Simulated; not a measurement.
**PtCl2 (Pnnm): how robust is the cRPA U?**

What does U in PtCl2 (Pnnm) depend on besides the window?

Program: an electronic-structure code. Level of theory: constrained RPA on LDA, plane waves, PAW. Results are calculated unless marked as measured.

This is a report of a sequence of runs, with most program output left out.

## (1) The starting structure

The structure is orthorhombic, space group Pnnm (No. 58). Conventional cell: a = 3.762 Å, b = 11.209 Å, c = 3.432 Å, α = 90.00°, β = 90.00°, γ = 90.00°. Nearest to Pt lie 4 Cl at 2.31 Å. Cl has 2 Pt at 2.31 Å nearest. Farther neighbours and most contacts between anions are not listed.

Coordinates:

```cif
data_structure
_symmetry_space_group_name_H-M 'Pnnm'
_symmetry_Int_Tables_number 58
_cell_length_a 3.7623
_cell_length_b 11.2088
_cell_length_c 3.4316
_cell_angle_alpha 90.000
_cell_angle_beta 90.000
_cell_angle_gamma 90.000
_cell_volume 144.71
loop_
_atom_site_label
_atom_site_type_symbol
_atom_site_symmetry_multiplicity
_atom_site_Wyckoff_symbol
_atom_site_fract_x
_atom_site_fract_y
_atom_site_fract_z
_atom_site_occupancy
Pt1 Pt 2 b 0.00000 0.00000 0.50000 1
Cl1 Cl 4 g 0.11110 0.13335 0.00000 1
```

The cell and positions are those that the Materials Project relaxed with its own functionals (PBE, PBE+U or r2SCAN), kept fixed. Spin-orbit coupling is left out unless a step names it. The default PAW set here is soft_2. Its files were made with PBE.

## (2) Base: Pt d, bands v8 to c2, 4×2×6 mesh, medium accuracy

Constrained RPA screens the interaction with every transition except those inside the target bands, which a later many-body model would treat itself.

The input, input.yaml:

```yaml
crystal:
  lattice:
    - [-0.71643646, -0.71643646, 3.62328928]
    - [-7.63300421, -7.63300421, -3.01856245]
    - [2.42648977, -2.42648977, 0.0]
  atoms:
    - { symbol: Pt, position: [0.0, 0.0, 0.5] }
    - { symbol: Pt, position: [0.5, 0.5, 0.0] }
    - { symbol: Cl, position: [0.88890426, 0.86664778, 0.0] }
    - { symbol: Cl, position: [0.38890426, 0.63335222, 0.5] }
    - { symbol: Cl, position: [0.11109574, 0.13335222, 0.0] }
    - { symbol: Cl, position: [0.61109574, 0.36664778, 0.5] }
kpoints:
  mp_grid: { grid: [8, 2, 6] }
hamiltonian:
  xc: lda
scf:
  occupations: { method: gaussian, width: 0.08 }
  n_extra_bands: 24
  max_iter: 150
output:
  crpa:
    kmesh: [4, 2, 6]
    target_bands: [v8, c2]
    projections: [{ species: Pt, l: d, shell: 5 }]
  local_orbitals:
    kmesh: [8, 4, 12]
    orbitals: [{ species: Pt, l: d, shell: 5 }]
    window: { bands: [v8, c2] }
    seedname: lo
```

Run with:

```sh
> dft run input.yaml --threads 4 --pin off --max-ram 9216MiB --backend cpu --events-out ev --progress --plain --runs-dir out
```

It took 21 min on 4 threads of Arm Neoverse V2, shared host; peak memory 0.97 GiB.

This step gave:

| Quantity | Value |
| --- | --- |
| U | 3.522 eV |
| U prime (inter-orbital) | 2.793 eV |
| J | 0.2580 eV |
| bare V | 11.44 eV |
| bare J | 0.3516 eV |
| stated bound on U | 0.007528 eV |
| U over bare V | 0.3078 |
| electrons in the window | 16 |
| head of the constrained inverse dielectric matrix | 0.2477 |
| least eigenvalue of the projection's overlap | 0.4230 |
| target functions | 10 |
| bands in the sums | 68 |
| r.m.s. miss of the model bands | 0.001696 eV |
| width of the target bands | 4.256 eV |
| weight of the projected orbitals in the window | 0.7217 |

On the Pt d shell, screening brings the on-site interaction from 11.4 eV down to U = 3.52 eV.

## (3) Changed: 4×2×4 mesh

Changes to input.yaml since step 2:

```diff
@@ -22,9 +22,4 @@
   crpa:
-    kmesh: [4, 2, 6]
+    kmesh: [4, 2, 4]
     target_bands: [v8, c2]
     projections: [{ species: Pt, l: d, shell: 5 }]
-  local_orbitals:
-    kmesh: [8, 4, 12]
-    orbitals: [{ species: Pt, l: d, shell: 5 }]
-    window: { bands: [v8, c2] }
-    seedname: lo
```

It took 11 min on 4 threads; peak memory 0.91 GiB; 41 min of CPU time.

Numbers from this step:

- U: 3.577 eV
- U prime (inter-orbital): 2.840 eV
- J: 0.2627 eV
- bare V: 11.60 eV
- bare J: 0.3578 eV
- stated bound on U: 0.007653 eV
- U over bare V: 0.3085
- electrons in the window: 16
- head of the constrained inverse dielectric matrix: 0.2448
- least eigenvalue of the projection's overlap: 0.4230
- target functions: 10
- bands in the sums: 68
- width of the target bands: 4.256 eV
- weight of the projected orbitals in the window: 0.7217

On the Pt d shell, screening brings the on-site interaction from 11.6 eV down to U = 3.58 eV.

## (4) Changed: 2×1×2 mesh

Changes to input.yaml since step 3:

```diff
@@ -22,3 +22,3 @@
   crpa:
-    kmesh: [4, 2, 4]
+    kmesh: [2, 1, 2]
     target_bands: [v8, c2]
```

It took 33 s on 4 threads; peak memory 0.79 GiB.

Numbers from this step:

* U: 3.908 eV
* U prime (inter-orbital): 3.122 eV
* J: 0.2853 eV
* bare V: 12.45 eV
* bare J: 0.3874 eV
* stated bound on U: 0.008786 eV
* U over bare V: 0.3140
* electrons in the window: 16
* head of the constrained inverse dielectric matrix: 0.2333
* least eigenvalue of the projection's overlap: 0.4233
* target functions: 10
* bands in the sums: 68
* width of the target bands: 4.256 eV
* weight of the projected orbitals in the window: 0.7217

On the Pt d shell, screening brings the on-site interaction from 12.4 eV down to U = 3.91 eV.

## (5) Side by side

Times are wall times on 4 threads of Arm Neoverse V2, shared host, good to a factor of about two.

```
          run  bare V (eV)  U (eV)  J (eV)  bound on U (eV)  width (eV)    time
target window        11.44   3.522   0.258           0.0075        4.26  21 min
   4×2×4 mesh        11.60   3.577   0.263           0.0077        4.26  11 min
   2×1×2 mesh        12.45   3.908   0.285           0.0088        4.26    33 s
```

## (6) Results

* target window: U 3.52 eV, J 0.26 eV
* 4×2×4 mesh: U 3.58 eV, J 0.26 eV
* 2×1×2 mesh: U 3.91 eV, J 0.29 eV

In words: 4×2×4 mesh moves U by +0.06 eV. 2×1×2 mesh moves U by +0.39 eV at 0.026 times the time. The printed bound covers the solver alone, not the mesh, and no denser mesh than the base was run. The parent state is non-magnetic and the interaction static (zero frequency); U depends on the window and the orbitals, so it belongs to this model alone. Spin-orbit coupling, which is strong for atoms this heavy, is left out.

[Paths, hosts, dates, memory and timing lines, banners, echoed tables and standing remarks are left out of the program output.]

[Logs are printed without paths, hosts, clocks, repeated set-up lines and the standing remarks that a program may print on its own settings, such as how far it seeks lower states.]

[Runs of the session that timed out or met a known fault of the program may be left out.]

[Hosts, paths, dates, database ids (printed as entryN), source tags and the programs' standing remarks are cut or masked in the printed files.]
